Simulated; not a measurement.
## TiNi (Pm-3m): a soft mode frozen in

Aim: this structure of TiNi (Pm-3m) is to be tested for unstable modes, and one is followed downhill.

Main program and level: unnamed code; DFT PBEsol, scalar-relativistic, plane waves, PAW.

## Step 1: Set-up

Symmetry: Pm-3m, No. 221, cubic system. Conventional cell: a = 2.970 Å, b = 2.970 Å, c = 2.970 Å, α = 90.00°, β = 90.00°, γ = 90.00°. Nearest to Ti lie 8 Ni at 2.57 Å. Ni has 8 Ti at 2.57 Å nearest. Farther neighbours are not listed.

## Step 2: Phonons on a q mesh

The cell comes from relaxations at this level that are not shown. Stability and thermal properties need the whole zone. Linear response on a 4×4×4 q mesh gives force constants as far as a supercell of that size would.

input.yaml reads:

```yaml
crystal:
  lattice:
    - [2.9696097514, 0.0, 0.0]
    - [0.0, 2.9696097514, 0.0]
    - [0.0, 0.0, 2.9696097514]
  atoms:
    - { symbol: Ti, position: [0.5, 0.5, 0.5] }
    - { symbol: Ni, position: [0.0, 0.0, 0.0] }
kpoints:
  mp_grid: { grid: [12, 12, 12] }
hamiltonian:
  xc: pbesol
scf:
  occupations: { method: methfessel_paxton, width: 0.15 }
output:
  eigenvalues: true
phonons:
  method: dfpt
  qmesh: [4, 4, 4]
  temperatures: { t_max: 1000, t_step: 50 }
  qpath:
    path:
      - [[0.0, 0.0, 0.0], [0.0, 0.5, 0.0], [0.5, 0.5, 0.0], [0.0, 0.0, 0.0], [0.5, 0.5, 0.5], [0.0, 0.5, 0.0]]
      - [[0.5, 0.5, 0.5], [0.5, 0.5, 0.0]]
    npoints: 10
```

Command:

```
$ dft run input.yaml --threads 4 --pin off --max-ram 7168MiB --backend cpu --events-out ev --progress --plain --runs-dir out
```

Numbers of over 12 decimals in the logs are rounded to 6 here.

Output:

```text
Engine: dft, aarch64-unknown-linux-gnu
Pseudopotentials: kind: paw
Pseudopotential: Ti, paw, valence charge 12, recommended cutoff 420 eV (normal), Ti.paw
Pseudopotential: Ni, paw, valence charge 18, recommended cutoff 420 eV (normal), Ni.paw
Functional definition: PBEsol
  exchange = pbesol_x
  correlation = pbesol_c
Crystal: 2 atoms, lattice volume = 26.188 Å³
Basis set: ecut = 420 eV, 485 PW (Γ), exchange–correlation on 40×40×40 points (8 copies of the dense FFT grid, shifted against one another)
Bands: 19, of which v1, the nominal top of the filled ones, is band 15 counted from 1 (14 counted from 0)
Symmetry: 48 space group operations
k-points: 84 of 1728
Non-local potential: Ti, projectors of the file, l = 0: 3, l = 1: 2, l = 2: 3, l = 3: 1
Non-local potential: Ni, projectors of the file, l = 0: 3, l = 1: 2, l = 2: 3, l = 3: 1
PAW form: soft (Blöchl's): semilocal exchange-correlation on the pseudo side does not see the compensation charge
PAW frozen core: Ti, regenerated for the run's functional, and the local potential with it (the file was generated under x = pbe(κ = 0.804, μ = 0.219515), c = pbe(β = 0.066725))
PAW frozen core: Ni, regenerated for the run's functional, and the local potential with it (the file was generated under x = pbe(κ = 0.804, μ = 0.219515), c = pbe(β = 0.066725))
PAW one-centre angular grid: Ti, 590 points (default); XC on 64 Gauss nodes
PAW one-centre angular grid: Ni, 590 points (default); XC on 64 Gauss nodes
Initial density: superposition of atomic densities (neutral atoms: chi_scale 0, normalization atom), corrected by the library's trained network
Initial wavefunctions: pseudopotential atomic-orbital guess
Functional: x = pbesol(κ = 0.804, μ = 0.123457), c = pbesol(β = 0.046)
SCF iter   1: F=—  HF=-8279.616040 eV  |F-HF|=—  |Δ(HF+E_count)|=         —  Δρ=2.95e-2  dr2=1.51e-1  ethr=1.77e-3  ⟨swp⟩=4.1  Hψ=5869  notcnv=0
preconditioner: auto → none  [metal: Δε(μ)=0.014 eV  Ē_g=4.147 eV  σ=0.150 eV  W_gap=0.08  n_scr=6 (ndim 8)  ℏωp=27.2 eV  f_vac=0.000  D(μ)=3.31/eV (n_scr^D=56)  sad-step TF]
SCF iter   2: F=—  HF=-8279.602520 eV  |F-HF|=—  |Δ(HF+E_count)|=   1.35e-2  S|Δr|=    0.00e0  Δρ=9.01e-3  dr2=1.67e-2  ethr=5.04e-4  ⟨swp⟩=2.0  Hψ=2534  notcnv=0
SCF iter   3: F=—  HF=-8279.600988 eV  |F-HF|=—  |Δ(HF+E_count)|=   1.53e-3  S|Δr|=    0.00e0  Δρ=1.82e-3  dr2=6.65e-4  ethr=5.56e-5  ⟨swp⟩=1.0  Hψ=1597  notcnv=0
SCF iter   4: F=—  HF=-8279.600934 eV  |F-HF|=—  |Δ(HF+E_count)|=   5.45e-5  S|Δr|=    0.00e0  Δρ=1.82e-4  dr2=2.55e-6  ethr=2.22e-6  ⟨swp⟩=1.6  Hψ=1806  notcnv=0
SCF iter   5: F=—  HF=-8279.600941 eV  |F-HF|=—  |Δ(HF+E_count)|=   7.66e-6  S|Δr|=    0.00e0  Δρ=2.77e-5  dr2=9.54e-8  ethr=8.49e-9  ⟨swp⟩=2.1  Hψ=2869  notcnv=0
SCF iter   6: F=—  HF=-8279.600941 eV  |F-HF|=—  |Δ(HF+E_count)|=   1.75e-8  S|Δr|=    0.00e0  Δρ=1.13e-5  dr2=2.10e-8  ethr=3.18e-10  ⟨swp⟩=2.0  Hψ=2849  notcnv=0
SCF iter   7: F=—  HF=-8279.600941 eV  |F-HF|=—  |Δ(HF+E_count)|=   4.04e-9  S|Δr|=    0.00e0  Δρ=7.52e-7  dr2=1.26e-10  ethr=7.01e-11  ⟨swp⟩=2.0  Hψ=2128  notcnv=0
SCF iter   8: F=-8279.600941 eV  HF=-8279.600941 eV  |F-HF|=1.82e-12  |Δ(HF+E_count)|=  7.28e-12  S|Δr|=    0.00e0  Δρ=9.71e-8  dr2=1.89e-12  ethr=1.00e-12  ⟨swp⟩=5.4  Hψ=7049  notcnv=0
SCF 1 converged in 8 iterations: F = -8279.600941 eV  dr2 = 1.89e-12
  greatest PAW one-centre occupation: 1.001 electrons in one spin orbital (limit 2), on the Ni atom at site 1 (counted from 0), in its partial waves of l = 1
Initial density: read from a saved state, or passed on in memory by an earlier SCF of this step, an earlier step, the calling program or the single point that the run made first
iter 1 solved again at ethr=1.20e-9 eV; its pass at ethr=3.10e-3 eV (dr2=3.61e-7 eV) is discarded
SCF iter   1: F=—  HF=-8279.600941 eV  |F-HF|=—  |Δ(HF+E_count)|=         —  Δρ=3.76e-7  dr2=3.14e-11  ethr=1.20e-9  ⟨swp⟩=4.1  Hψ=12170  notcnv=0
preconditioner: auto → none  [metal: Δε(μ)=0.011 eV  Ē_g=4.170 eV  σ=0.150 eV  W_gap=0.06  n_scr=6 (ndim 8)  ℏωp=27.2 eV  f_vac=0.000  D(μ)=3.47/eV (n_scr^D=56)]
SCF iter   2: F=—  HF=-8279.600941 eV  |F-HF|=—  |Δ(HF+E_count)|=   2.80e-8  S|Δr|=    0.00e0  Δρ=3.67e-7  dr2=2.69e-11  ethr=1.00e-12  ⟨swp⟩=2.5  Hψ=2735  notcnv=0
SCF iter   3: F=-8279.600941 eV  HF=-8279.600941 eV  |F-HF|=1.27e-11  |Δ(HF+E_count)|=    0.00e0  S|Δr|=    0.00e0  Δρ=2.12e-7  dr2=9.86e-12  ethr=1.00e-12  ⟨swp⟩=1.8  Hψ=3874  notcnv=0
SCF 2 converged in 3 iterations: F = -8279.600941 eV  dr2 = 9.86e-12
phonons: the bands overlap, so this run is a metal and interpolates without the dipole-dipole term. If the crystal is really an insulator or semiconductor, its LO-TO splitting is missing
NSCF: frozen V_eff on 84 k-points
NSCF: frozen V_eff on 196 k-points
DFPT response loops at q = (0, 0, 0) (fractional): preconditioner auto → Kerker (q_TF=auto, 2.791 Å⁻¹) (partly filled bands, converged f_vac=0.000); β = 1.00, the filter's whole step (`scf.mixing.beta` (0.50) is not read by the response loops under this deck's `scf.mixing.preconditioner`; to damp them name `kerker` or `kerker_dos`, under which they read `scf.mixing.beta`, and type it under 1.00, their step now; both keys bind the ground state too); Broyden in place of MSR1
NSCF: frozen V_eff on 1176 k-points
DFPT response loops at q = (0, 0, 0.25) (fractional): mixed as the last ones told, above
NSCF: frozen V_eff on 686 k-points
DFPT response loops at q = (0, 0, -0.5) (fractional): mixed as the last ones told, above
NSCF: frozen V_eff on 2016 k-points
DFPT response loops at q = (0, 0.25, 0.25) (fractional): mixed as the last ones told, above
NSCF: frozen V_eff on 1176 k-points
DFPT response loops at q = (0, 0.25, -0.5) (fractional): mixed as the last ones told, above
NSCF: frozen V_eff on 686 k-points
DFPT response loops at q = (0, -0.5, -0.5) (fractional): mixed as the last ones told, above
NSCF: frozen V_eff on 1872 k-points
DFPT response loops at q = (0.25, 0.25, 0.25) (fractional): mixed as the last ones told, above
NSCF: frozen V_eff on 2016 k-points
DFPT response loops at q = (0.25, 0.25, -0.5) (fractional): mixed as the last ones told, above
NSCF: frozen V_eff on 1176 k-points
DFPT response loops at q = (0.25, -0.5, -0.5) (fractional): mixed as the last ones told, above
NSCF: frozen V_eff on 392 k-points
DFPT response loops at q = (-0.5, -0.5, -0.5) (fractional): mixed as the last ones told, above
SCF converged after 8 iterations
Stability not checked: this state was not tested for a lower state beside it, because cold or Methfessel-Paxton smearing, or corrected tetrahedra, fill the levels in a way that the test cannot read (fill_not_monotonic; see scf.lower_state_search)
Free energy (F): -8279.600941 eV
Harris-Foulkes:  -8279.600941 eV  (|F-HF|=1.82e-12)
Internal energy: -8279.596574 eV  (E = F + TS)
E sigma→0 (E₀):  -8279.599850 eV
Entropy (-TS):   -0.004367 eV (-2.184 meV/atom)
Fermi energy:    16.723694 eV
--- Per-component energies (eV) ---
  E_band       = -437.681260
  E_kinetic    = 557.321316
  E_local      = -4530.926704  (includes V_loc(G=0)·N_el)
  E_nonlocal   = 642.820910
  E_hartree    = 1908.563986
  E_xc         = -182.564775
  E_vxc        = -232.674105  (∫ρ·V_xc dr)
  E_paw        = -2615.826451  (= ΣΔE_a)
  E_vpaw       = -691.351294  (= ΣTr[D̂ρ^β])
  E_aug_tail   = 0.000554  (compensation charges beyond the density's cutoff)
  E_ewald      = -4059.322083
  E_core_change = 0.336673  (= ΣΔE_core)
  E_smearing   = -0.004367  (= −TS)
  E_closure    = 0.000000  (closes the sum)
  Σ components = -8279.600941   (vs F -8279.600941, Δ=0.00e0)
--- Band table (eV; the first three rows and the last of 84) ---
  k-point 0: bands = [... 11 lower, 14.6610, 14.6610, 14.6610, 17.1747, 17.1747, 19.4041, 19.4041, 19.4041]
  k-point 1: bands = [... 11 lower, 14.6512, 14.6512, 14.6806, 17.1149, 17.1981, 19.2135, 19.2135, 19.3804]
  k-point 2: bands = [... 11 lower, 14.6261, 14.6261, 14.7353, 16.9412, 17.2369, 18.7561, 18.7561, 19.3144]
  k-point 83: bands = [... 11 lower, 14.4703, 14.4703, 14.4703, 15.4177, 15.4177, 19.9565, 19.9565, 22.9456]
--- Phonons (Γ-DFPT): 2 representative perturbations + reference (Σ response iterations 7) ---
  ASR residual: 9.372e-5 → 0.000e0 eV/Å²; symmetrization residual: 4.774e-6 eV/Å²
  ASR residual per site (eV/Å²): 3.13e-5 9.37e-5
  Γ frequencies (cm⁻¹): 0.00 0.00 0.00 214.90 214.90 214.90
--- Phonons (arbitrary-q DFPT): 10 irreducible q on the 4×4×4 mesh ---
  q = [0.0000, 0.0000, 0.0000] (star 1, of the zone-centre solve; hermiticity 2.13e-6, symmetrization 3.12e-12): 0.00 0.00 0.00 214.90 214.90 214.90
  q = [0.0000, 0.0000, 0.2500] (star 6, 4 solved perturbations in 1848 linear systems a pass and spin channel, the states on 588 of 1728 k-point pairs; hermiticity 2.35e-6, symmetrization 8.89e-13): 67.75 67.75 105.37 199.41 199.41 213.18
  q = [0.0000, 0.0000, -0.5000] (star 3, 4 solved perturbations in 1078 linear systems a pass and spin channel, the states on 343 of 1728 k-point pairs; hermiticity 1.13e-6, symmetrization 5.64e-7): 93.44 132.76 132.76 164.11 164.11 289.77
  q = [0.0000, 0.2500, 0.2500] (star 12, 4 solved perturbations in 3108 linear systems a pass and spin channel, the states on 1008 of 1728 k-point pairs; hermiticity 1.11e-6, symmetrization 5.74e-13): -31.94 80.80 94.02 181.02 212.84 221.05
  q = [0.0000, 0.2500, -0.5000] (star 12, 6 solved perturbations on 588 of 1728 k-point pairs; hermiticity 7.80e-7, symmetrization 2.60e-7): -55.82 59.13 124.57 156.52 220.98 281.63
  q = [0.0000, -0.5000, -0.5000] (star 3, 4 solved perturbations in 1078 linear systems a pass and spin channel, the states on 343 of 1728 k-point pairs; hermiticity 9.81e-8, symmetrization 8.17e-12): -93.07 -93.07 110.27 151.28 268.69 268.69
  q = [0.2500, 0.2500, 0.2500] (star 8, 2 solved perturbations on 936 of 1728 k-point pairs; hermiticity 1.46e-6, symmetrization 1.75e-12): -59.82 53.41 53.41 211.52 211.52 217.50
  q = [0.2500, 0.2500, -0.5000] (star 12, 4 solved perturbations in 3108 linear systems a pass and spin channel, the states on 1008 of 1728 k-point pairs; hermiticity 8.10e-7, symmetrization 9.60e-8): -76.85 50.85 106.09 193.59 210.45 273.56
  q = [0.2500, -0.5000, -0.5000] (star 6, 4 solved perturbations in 1848 linear systems a pass and spin channel, the states on 588 of 1728 k-point pairs; hermiticity 1.11e-6, symmetrization 6.08e-8): -39.37 -39.37 94.89 182.80 266.81 266.81
  q = [-0.5000, -0.5000, -0.5000] (star 1, 2 solved perturbations on 196 of 1728 k-point pairs; hermiticity 3.77e-9, symmetrization 1.89e-9): 54.19 54.19 54.19 262.31 262.31 262.31
  sum rule: each row above includes the acoustic sum rule's correction from the zone centre's row sums; it moved no ω² by more than (0.66 cm⁻¹)²
  mesh force constants: q→R imaginary residual 2.25e-18; ASR residual 9.372e-5 → 0.000e0 eV/Å²; symmetrization residual 5.329e-15 eV/Å²
  interpolated dispersion: 62 rows × 6 modes
  density of states and harmonic sums: on the 24×24×24 q-mesh, interpolated from the force constants of a 4×4×4 supercell (no non-analytic term)
  largest difference from the sums on the solved wave vectors: F 2.64e-2 eV, S 2.86e-5 and C_V 3.86e-6 eV/K
  zero-point energy: 0.050545 eV/cell   skipped modes (ω ≤ 0): 438, of them read as no rigid motion or as one in doubt: 435 (9.897e-1 modes/cell left out, lowest -93.07 cm⁻¹)   left out of the sums: 1.65e-1 of the cell's modes: C_V's classical limit lies that fraction below 3 k_B per atom; for a crystal, a wire or a layer, F and S can be off by more, and a phonons.interpolated_qmesh denser along its periods is the remedy for the sampling
```

Wall time 3.5 min (4 threads of Arm Neoverse V2, shared host); peak memory 1.6 GiB.

Reading the cycles: dr2 is the Hartree energy of the density residual (eV), the measure of convergence; HF is the Harris–Foulkes estimate of the energy, which meets the free energy F at convergence.

This run has no spin polarisation, although Ni can carry a moment.

This step gave:

| Item | Value |
| --- | --- |
| volume per atom | 13.09 Å³ |
| gap on the k-mesh | 0 eV |
| sum-rule residual before enforcement | 9.37e-5 eV/Å² |
| lowest frequency on the path | -93.07 cm⁻¹ |
| point group | m-3m |
| highest frequency on the path or at a solved wavevector | 289.8 cm⁻¹ |
| highest optical mode at the zone centre (no LO-TO term) | 214.9 cm⁻¹ |
| lowest optical zone-centre mode | 214.9 cm⁻¹ |
| lowest mode on the q mesh (acoustic modes at Γ apart) | -93.07 cm⁻¹ |

Frequencies (cm⁻¹) solved at each irreducible wavevector; negative means imaginary. Frequencies by wavevector, by row:

```csv
q in reciprocal lattice units,star,mode 1,mode 2,mode 3,mode 4,mode 5,mode 6
0 0 0,1,0,0,0,214.9,214.9,214.9
0 0 0.25,6,67.8,67.8,105.4,199.4,199.4,213.2
0 0 -0.5,3,93.4,132.8,132.8,164.1,164.1,289.8
0 0.25 0.25,12,-31.9,80.8,94,181,212.8,221.1
0 0.25 -0.5,12,-55.8,59.1,124.6,156.5,221,281.6
0 -0.5 -0.5,3,-93.1,-93.1,110.3,151.3,268.7,268.7
0.25 0.25 0.25,8,-59.8,53.4,53.4,211.5,211.5,217.5
0.25 0.25 -0.5,12,-76.8,50.9,106.1,193.6,210.4,273.6
0.25 -0.5 -0.5,6,-39.4,-39.4,94.9,182.8,266.8,266.8
-0.5 -0.5 -0.5,1,54.2,54.2,54.2,262.3,262.3,262.3
```

Interpolated from a 4×4×4 q mesh. Phonon branches along the path, in cm⁻¹:

```csv
point,branch 1,branch 2,branch 3,branch 4,branch 5,branch 6
Γ,0,0,0,215,215,215
halfway,68,68,105,199,199,213
X,93,133,133,164,164,290
halfway,-56,59,125,156,221,282
M,-93,-93,110,151,269,269
halfway,-32,81,94,181,213,221
Γ,0,0,0,215,215,215
halfway,-60,53,53,212,212,218
R,54,54,54,262,262,262
halfway,-77,51,106,194,210,274
X,93,133,133,164,164,290
jump to R,54,54,54,262,262,262
halfway,-39,-39,95,183,267,267
M,-93,-93,110,151,269,269
```

The phonon branches as a text plot (rows in cm⁻¹):

```
    282 |      *******                               *****
    266 |             ****                   ********     *******
    250 |     *      *    *                 *    *        *
    234 |    *      *      **            ***      *        *
    218 |** *                ********   ***        **
    202 | ***      *           **  * ***             **     *
    186 |    **   *          ***    *               ** *     *
    170 |      ***         **        **               ****
    154 |         *********                                   ***
    138 |       **                                      **
    122 |      * *****   **          **              ****
    106 |   ***   *   ***  ** **    *               *  *      ***
     90 |    * *** *         *                    **  *  *  **
     74 |  **                ** *                *   *  *  *
     58 | *                    *   *   **********   *     *
     43 |  *      *             **     *     *   ***   *   *
     27 |**                **
     11 |*                       *   **     *               *
     -5 |                        ****
    -21 |           *          **
    -37 |          *       ****                   *          *
    -53 |                 *             *  *          *
    -69 |           **   *               **        ***        *
    -85 |            ****                                      **
         Γ      X      M          Γ            R        X|R     M
```

Symmetry leaves 10 wavevectors to solve. The lowest mode among them, the acoustic zeros apart, lies at q = (0, -0.5, -0.5) and is imaginary, 93.1i cm⁻¹, so the energy falls along it.

## Step 3: The mode frozen in, largest atomic shift 0 Å

The mode followed lies at q = (0, -0.5, -0.5) with frequency 93.1i cm⁻¹ and is 2-fold degenerate, the softest among the wavevectors solved. At small amplitude the distorted cell has space group no. 51 by a symmetry search on the positions. The undistorted cell that holds it gives the zero of energy on the same k mesh.

System of this step: TiNi. Symmetry: Pm-3m, No. 221, cubic system. Conventional cell: a = 2.970 Å, b = 2.970 Å, c = 2.970 Å, α = 90.00°, β = 90.00°, γ = 90.00°. Nearest to Ti lie 8 Ni at 2.57 Å. Ni has 8 Ti at 2.57 Å nearest. Farther neighbours are not listed.

input.yaml reads:

```yaml
crystal:
  lattice:
    - [-2.9696097514, 0.0, 0.0]
    - [0.0, -2.9696097514, -2.9696097514]
    - [0.0, -2.9696097514, 2.9696097514]
  atoms:
    - { symbol: Ti, position: [0.5, 0.0, 0.5] }
    - { symbol: Ti, position: [0.5, 0.5, 0.0] }
    - { symbol: Ni, position: [1.0, 0.5, 0.5] }
    - { symbol: Ni, position: [1.0, 0.0, 0.0] }
kpoints:
  mp_grid: { grid: [14, 10, 10] }
hamiltonian:
  xc: pbesol
scf:
  occupations: { method: methfessel_paxton, width: 0.15 }
output:
  forces: true
  stress: true
  eigenvalues: true
```

Output:

```text
[...]
Crystal: 4 atoms, lattice volume = 52.375 Å³
Basis set: ecut = 420 eV, 1021 PW (Γ), exchange–correlation on 40×60×60 points (8 copies of the dense FFT grid, shifted against one another)
Bands: 36, of which v1, the nominal top of the filled ones, is band 30 counted from 1 (29 counted from 0)
Symmetry: 32 space group operations
[...]
k-points: 168 of 1400
[...]
k-point 0: bands = [... 26 lower, 15.4026, 15.9605, 17.1679, 17.1679, 17.1708, 17.1734, 17.6548, 19.0863, ... 2 higher]
  k-point 1: bands = [... 26 lower, 15.2677, 15.8166, 16.9570, 17.1465, 17.1740, 17.2051, 17.7093, 19.0091, ... 2 higher]
  k-point 2: bands = [... 26 lower, 14.9358, 15.3690, 16.7263, 17.0780, 17.1839, 17.2654, 17.6627, 18.8018, ... 2 higher]
  k-point 167: bands = [... 26 lower, 15.9581, 15.9581, 17.1670, 17.1670, 17.1712, 17.1712, 17.6558, 17.6558, ... 2 higher]
[key lines of the parts left out:]
SCF converged after 7 iterations
Free energy (F): -16559.208268 eV
Fermi energy:    16.707664 eV
P = ⅓ Tr σ = 0.1125 GPa (1.125 kbar)
```

Elapsed: 3.8 s, on 4 threads; peak memory 0.52 GiB.

Numbers from this step:

```yaml
pressure: 0.1125 GPa
energy_from_the_undistorted_cell: 0 meV/atom
```

The run ends at a pressure of 0.11 GPa.

## Step 4: The mode frozen in, largest atomic shift 0.14 Å

The atoms are moved along the unstable eigenvector, the largest shift by 0.14 Å, with the cell fixed.

input.yaml, the sections that differ from step 3:

```yaml
crystal:
  lattice:
    - [-2.9696097514, 0.0, 0.0]
    - [0.0, -2.9696097514, -2.9696097514]
    - [0.0, -2.9696097514, 2.9696097514]
  atoms:
    - { symbol: Ti, position: [0.5, -0.0115655328, 0.5] }
    - { symbol: Ti, position: [0.5, 0.5115655328, 0.0] }
    - { symbol: Ni, position: [1.0, 0.466663987, 0.5] }
    - { symbol: Ni, position: [1.0, 0.033336013, 0.0] }
# kpoints, hamiltonian, scf, output: as in step 3
```

Output:

```text
[...]
Crystal: 4 atoms, lattice volume = 52.375 Å³
Basis set: ecut = 420 eV, 1021 PW (Γ), exchange–correlation on 40×60×60 points (8 copies of the dense FFT grid, shifted against one another)
Bands: 36, of which v1, the nominal top of the filled ones, is band 30 counted from 1 (29 counted from 0)
Symmetry: 8 space group operations
[...]
k-points: 288 of 1400
[...]
k-point 0: bands = [... 26 lower, 15.3503, 15.9264, 17.0616, 17.1102, 17.2066, 17.2330, 17.6317, 19.0480, ... 2 higher]
  k-point 1: bands = [... 26 lower, 15.2304, 15.7972, 16.8895, 17.0801, 17.1506, 17.2840, 17.7008, 18.9752, ... 2 higher]
  k-point 2: bands = [... 26 lower, 14.9684, 15.3759, 16.6222, 16.9974, 17.1825, 17.3802, 17.6706, 18.7825, ... 2 higher]
  k-point 287: bands = [... 26 lower, 15.9053, 15.9053, 17.1408, 17.1408, 17.1666, 17.1666, 17.6503, 17.6503, ... 2 higher]
[key lines of the parts left out:]
SCF converged after 7 iterations
Free energy (F): -16559.226241 eV
Fermi energy:    16.667001 eV
P = ⅓ Tr σ = 0.2741 GPa (2.741 kbar)
```

Elapsed: 5.9 s, on 4 threads; peak memory 0.66 GiB.

This step gave:

* pressure: 0.2741 GPa
* energy from the undistorted cell: -4.461 meV/atom

The energy, extrapolated to zero smearing, is -4.46 meV/atom against the undistorted cell.

The run ends at a pressure of 0.27 GPa, with forces up to 0.033 eV/Å.

## Step 5: Energy along the mode, all amplitudes (two of the runs are shown above)

An imaginary frequency means negative curvature, so the energy should fall and then rise again as anharmonic terms take over.

This step gave:

- depth at the lowest point sampled: 4.461 meV/atom
- largest atomic shift at that point: 0.14 Å

The energy from the parent by largest atomic shift:

```csv
largest atomic shift (Å),energy from the parent (meV/atom)
0.000,0
0.040,-0.672
0.080,-2.27
0.140,-4.46
0.220,-1.30
0.320,23.3
```

Displacement at unit largest shift by atom:

```csv
atom,x (Å),y (Å),z (Å),size
Ti1,0.000,0.245,0.245,0.346
Ti2,0.000,-0.245,-0.245,0.346
Ni3,0.000,0.707,0.707,1.000
Ni4,0.000,-0.707,-0.707,1.000
```

The lowest of the steps tried is at 0.14 Å, 4.46 meV/atom below the parent; the bottom of the well need not coincide with a step.

[end of part 1 of 2]

[Logs are printed without paths, hosts, clocks, repeated set-up lines and the standing remarks that a program may print on its own settings, such as how far it seeks lower states.]

[Hosts, paths, dates, database ids (printed as entryN), source tags and the programs' standing remarks are cut or masked in the printed files.]
